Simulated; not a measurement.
# Mg_i (void) (+2) in a 128-atom cell of C (Fd-3m), part 2 of 2

Aim: the structure, spin and electronic states of Mg_i (void) in C (Fd-3m) with charge +2. The model is a cell of 128 host atoms with 1 Mg put in.

Plane-wave PAW DFT, PBEsol; relaxation and single points of a defect supercell at fixed charge in a uniform background.

So far: Starting point; Relaxation, PBEsol.

## (3) Single point on the relaxed structure

Level of this step: plane-wave PAW DFT, PBEsol; single point of a charged defect supercell on the structure relaxed with PBEsol; PAW set soft_1.

The relaxed structure is kept and the sampling changed to a 2×2×2 shifted mesh. This run also reports how far each state near the gap is spread.

The sampling is now a 2×2×2 shifted mesh.

File qp2.point/input.yaml:

```yaml
crystal:
  checkpoint: "../qp2.relax.run"
  host: checkpoint
total_charge: 2
basis:
  ecutwfc: 420
  xc_grid: 2
hamiltonian:
  xc: pbesol
  pseudopotentials: { kind: paw, paw: { folder: soft_1 }, xc_functional: pbe }
kpoints:
  mp_grid: { grid: [2, 2, 2], shift: [0.5, 0.5, 0.5] }
scf:
  occupations: { method: fermi_dirac, width: 0.01 }
  max_iter: 100
output:
  forces: true
  eigenvalues: true
  charged_corrections:
    epsilon: 5.87
    static_epsilon: 5.87
    defect_position: [0.1875, 0.6875, 0.6875]
  eigenstates: { localisation: true }
  populations: true
  band_densities: [{ bands: [v1, v1] }, { bands: [c1, c1] }]
  write_density: true
  write_potential: true
  volumetric_format: npy
  elf: true
checkpoint:
  read: "../qp2.relax.run"
  write: "../qp2.point.run"
  compress: false
  write_wavefunctions: false
  write_every: 100000
```

Launch:

```bash
dft run input.yaml --threads 4 --pin off --max-ram 7536MiB --backend cpu --events-out ev --progress --plain --runs-dir out
```

Numbers of over 12 decimals in the logs are rounded to 6 here.

The program printed:

```text
[...]
crystal.checkpoint: the structure is that of <dir>, a `relax` run, at its step 7: its result, under pbesol at a charge of 2 e; 129 atoms read, 0 with a starting moment; crystal.structure_sha256 for this input is
[...]
Crystal: 129 atoms, lattice volume = 718.100 Å³
Basis set: ecut = 420 eV, 14163 PW (Γ), exchange–correlation on 144×144×144 points (8 copies of the dense FFT grid, shifted against one another)
Bands: 389, of which v1, the nominal top of the filled ones, is band 260 counted from 1 (259 counted from 0)
Symmetry: 1 space group operations
[...]
k-points: 4 of 8 (time reversal used)
[...]
iter 1 solved again at ethr=4.98e-6 eV; its pass at ethr=3.10e-3 eV (dr2=2.59e-2 eV) is discarded
[...]
SCF iter   6: F=-33500.627440 eV  HF=-33500.627440 eV  |F-HF|=5.03e-8  |Δ(HF+E_count)|=   1.83e-7  Δρ=3.46e-6  dr2=7.77e-8  ethr=1.92e-11  ⟨swp⟩=13.8  Hψ=10833  notcnv=0
SCF 1 converged in 6 iterations: F = -33500.627440 eV  dr2 = 7.77e-8
[...]
SCF converged after 6 iterations
Free energy (F): -33500.627440 eV
[...]
Internal energy: -33500.627440 eV  (E = F + TS)
E sigma→0 (E₀):  -33500.627440 eV
Fermi energy:    15.454582 eV
[...]
--- Forces (eV/Å), atoms counted from 1 ---
  atom   1  C      0.03697573     0.02542852     0.02533710
  atom   2  C     -0.04200007    -0.02855931    -0.02957615
  [... 21 atoms left out ...]
  atom  24  C      0.01371674     0.01087919    -0.03277138
  [... 5 atoms left out ...]
  atom  30  C      0.00839452    -0.03150569     0.01503467
  atom  31  C      0.11340592    -0.04417768    -0.05045466
  atom  32  C      0.00083575    -0.04212985    -0.04350404
  [... 21 atoms left out ...]
  atom  54  C     -0.03910651     0.00787429     0.01823958
  atom  55  C     -0.03284243     0.10592927    -0.03719028
  [... 5 atoms left out ...]
  atom  61  C     -0.04890142    -0.04601756     0.11051029
  atom  62  C     -0.04878113    -0.04532464     0.00675835
  atom  63  C     -0.00267320    -0.00191033    -0.01005109
  [... 65 atoms left out ...]
  atom 129  Mg     0.01771114     0.02302824     0.01774761
  max |Σ_I F_I| component: 3.19e-6 eV/Å
--- Charged-cell corrections in eV (Makov–Payne, q = +2.000 e, ε = 5.870) ---
[...]
E_corr1          = +1.582420  (monopole, q²α_M/2εL)
[...]
--- Band table (eV) ---
[...]
[... further k-points left out ...]
--- Löwdin populations: 129 sites ---
  site symbol       q [e]
     0      C      3.9792
     1      C      3.9752
  [... 21 atoms left out ...]
    23      C      4.0646
  [... 5 atoms left out ...]
    29      C      4.0644
    30      C      4.1001
    31      C      4.0662
  [... 21 atoms left out ...]
    53      C      4.0645
    54      C      4.0999
  [... 5 atoms left out ...]
    60      C      4.1002
    61      C      4.0661
    62      C      4.0984
  [... 65 atoms left out ...]
   128     Mg      8.2269
  spilling = 0.003313 (of n_electrons = 520.000000)
--- Band densities, each state counted as filled ---
  window                                       electrons  max residual (eV)  cut levels
  bands: [v1, v1]                               2.000000             2.2e-9           0
  bands: [c1, c1]                               2.000000             3.9e-4           1
```

Wall time 2 min (4 threads of Arm Neoverse V2, shared host); peak memory 4.8 GiB.

Reading the cycles: dr2 is the Hartree energy of the density residual (eV), the measure of convergence; HF is the Harris–Foulkes estimate of the energy, which meets the free energy F at convergence.

Under PBEsol at a 2×2×2 shifted mesh the largest force component on this structure is 0.11 eV/Å, so it isn't at rest in these settings.

States next to the filling edge at the first k-point, on the run's own zero (eigenstates.tsv). The participation number counts the atoms that a state is spread over, of 129; bands count from 0.

```csv
spin,band,energy (eV),occupation,participation,largest share on,share
both,254,12.231,2.00,100.3,C82,0.02
both,255,12.511,2.00,121.1,C108,0.01
both,256,12.516,2.00,121.2,C108,0.01
both,257,13.034,2.00,118.9,C108,0.01
both,258,13.538,2.00,121.8,C98,0.01
both,259,13.544,2.00,121.8,C44,0.01
both,260,17.368,0.00,27.0,C55,0.08
both,261,17.368,0.00,27.1,C61,0.08
both,262,17.688,0.00,30.8,C63,0.11
both,263,17.730,0.00,34.8,C31,0.08
both,264,17.731,0.00,34.7,C55,0.08
```

Under PBEsol at the first k-point of a 2×2×2 shifted mesh, the highest filled state is spread over 122 of 129 atoms, and the lowest empty one, 3.82 eV above it, is spread over 27 of 129 atoms.

Löwdin populations of the atoms near the centre, and their excess over far atoms of the same element, which can also hold differences between inequivalent host sites (the log counts sites from 0):

```csv
atom,distance from the centre (Å),electrons,excess
Mg129,0.01,8.227,-
C31,1.72,4.100,0.124
C61,1.72,4.100,0.124
C55,1.72,4.100,0.124
C63,1.73,4.098,0.122
C30,1.90,4.064,0.088
C24,1.90,4.065,0.088
C54,1.91,4.065,0.088
```

Smooth density of the highest filled band in the ac plane at fractional y = 0.688, through the centre, with atoms of Mg within 0.45 Å of it.

Ten steps, logarithmic in the rise over the least value, from '0' (0.02 × 1e-3 Å⁻³) to '9' (7.24 × 1e-3 Å⁻³), each cell a mean:
```
7874004787401589741158874104
3553101355410146642003564100
1111211222332123333212322211
3332233442234455424444542233
6543235664235777633577753246
7753125776313799742479864136
6654334565311478741147874113
3444002244310135531003554211
1223412332122123233212323321
4422443443124445434555543344
7652245554215776543578764346
8863135775303798632479974236
7874113676300478631147874103
3554200344310135531013554200
3322321222232133223213323321
5543444454235445434554543454
8764357776336777643688764357
9974237997414899742489964247
8974104787401589741158974114
4664201466420146642014664200
2323321332332133233212323321
4543344554245455424554543344
7754356776336787643677764357
9863237997414799742489964237
```
Columns run along a (10.1 Å), rows up along c (10.1 Å). Atoms in or near the plane, at fractional coordinates: Mg at (0.19, 0.69).

Smooth density of the lowest empty band in the ac plane at fractional y = 0.688, through the centre, with atoms of Mg within 0.45 Å of it.

Ten steps, logarithmic in the rise over the least value, from '_' (-0.09 × 1e-2 Å⁻³) to '@' (4.76 × 1e-2 Å⁻³), each cell a mean:
```
==--==++++++==--======--::::::::::::::--==++==::--++++++
++--==++******++------------::::::::::----------++**##**
**====++++##%%##**==--::--------------------::==**##%%%%
##====++==**%%@@%%**++----====----==----==++==++**%%@@@@
%%++--======##%%@@%%##++--====----====--==++++==**%%@@@@
@@++--==--::++**%%@@%%**==----::------------==--==##%%@@
%%**==--..::==++**%%%%##**==::::::----------::::--++##%%
**++====..--__..--++**##**++--::::::--------::::--==**##
++++++**++__::========++++++==--::::::::--::::::--==++++
++++****++====================--::::::::----::::::--==++
====++++++++**==========--------::::::::::----::::::--==
======++++##%%%%%%%%##++======----::::::::------::::::--
--==++++++##%%@@@@@@%%##**++++==----::::::------::::::::
::--====++**##%%@@@@%%##**++====------::::::::::::::::::
::::::----==++**########++==----------::::::::::::::::::
::::::::::::::--==++++++--::::::::----::::::::::::::::::
----::::::::::--====------==--::::::::::::::::::::::::--
------::::::::--++++==::--++++--::::::------::::::::::--
::::--------------====----==++----------------::::::::::
::::::::::------------------------======----::::::::::::
::::::::::------====----::::::--==++====--::::::------::
--::::::::::------------::::::--========--::::::--------
--------::::::::--------::::--------------::::::::--====
==--======--::--====--::::::::--::::----++++--::::====++
```
Columns run along a (10.1 Å), rows up along c (10.1 Å). Atoms in or near the plane, at fractional coordinates: Mg at (0.19, 0.69).

Valence density in the ac plane at fractional y = 0.688, through the centre, with atoms of Mg within 0.45 Å of it. It is the smooth field of the valence electrons, not physical close to the nuclei.

Ten steps, logarithmic in the rise over the least value, from '0' (0 e/Å³) to '9' (24 e/Å³), each cell a mean:
```
2321001232100123210012321001
0111000011100011110001111000
0000000011000001110000010000
2110112221111221111122111122
3211113332112333211233311123
3322432333101244310134421013
2224886222100123210012321001
0112798411100011110001111000
0000267410000000110000011000
2110112211011221111122111112
3311112321012333211233321123
4421012332101244310124421012
2321001232100123210012321001
1111000122100011110001111000
0111000011100000110000111000
2111112211011221111122111112
3321123332112333211233321123
4421013442101244210124421012
2321001232100123210012321001
1111000111100011110001111000
0111000011100001110000111000
2111112211111221111122111112
4321123332112333211233321123
4421012442101244210124421012
```
Columns run along a (10.1 Å), rows up along c (10.1 Å). Atoms in or near the plane, at fractional coordinates: Mg at (0.19, 0.69).

From the caveats of place-levels on the PBEsol run of this state at a 2×2×2 shifted mesh, each cut to its opening words:

- charge +2: it parts from the run at its places by a charge that spreads by about 1.9 Å along one vector (1.4 Å or more is wide), by its potential at epsilon 5.87, taken [...]

## (4) Summary of results

```json
{
  "charge": "+2",
  "total moment": "none, the run has no spin polarisation",
  "energy gained in the first finished relaxation of this state as set up": "14.28 eV, from the start as set up",
  "largest displacement from the places given at the start": "0.19 Å",
  "neighbours of Mg129": "C 1.72, C 1.72, C 1.72, C 1.72, C 1.90, C 1.90, C 1.91, C 1.91, C 1.91, C 1.91 Å",
  "highest filled state at the first k-point": "spread over 122 of 129 atoms",
  "lowest empty state at the first k-point": "3.82 eV above it, spread over 27 of 129 atoms"
}
```

In words: At charge +2 the cell relaxes by 14.28 eV from its start (a figure that depends in part on that start) in its first finished relaxation; after the last one (PBEsol) atoms stand up to 0.19 Å from the places given at the start; at the first k-point the highest filled state is spread over 122 of 129 atoms and the lowest empty one lies 3.82 eV above it. place-levels (PBEsol) holds charge +2 at 0 μB, and puts (+2/+1) at 1.76 eV above the valence top, with a gap of 4.02 eV. The energy fell by 14.284 eV from the randomly displaced start; against the sites as typed, C63 ends farthest off, by 0.19 Å, once the mean shift is taken out. Against a neutral run at the same places, place-levels reads the difference in charge as wide (1.86 Å where it is widest against the cell, wide from 1.42 Å); the carrier so read can be that of either run. Keep in mind: PBEsol makes the gap too small and tends to spread out bound carriers; force components of up to 0.11 eV/Å remain in a run at the final settings.

[Logs are printed without paths, hosts, clocks, repeated set-up lines and the standing remarks that a program may print on its own settings, such as how far it seeks lower states.]

[Hosts, paths, dates, database ids (printed as entryN), source tags and the programs' standing remarks are cut or masked in the printed files.]

[A defect's name tells the site on which it was built; relaxed atoms can leave that site.]

[For some hosts the program warned that the k-mesh of the response run may be too coarse for force constants and the static dielectric constant; such warnings are not shown here.]
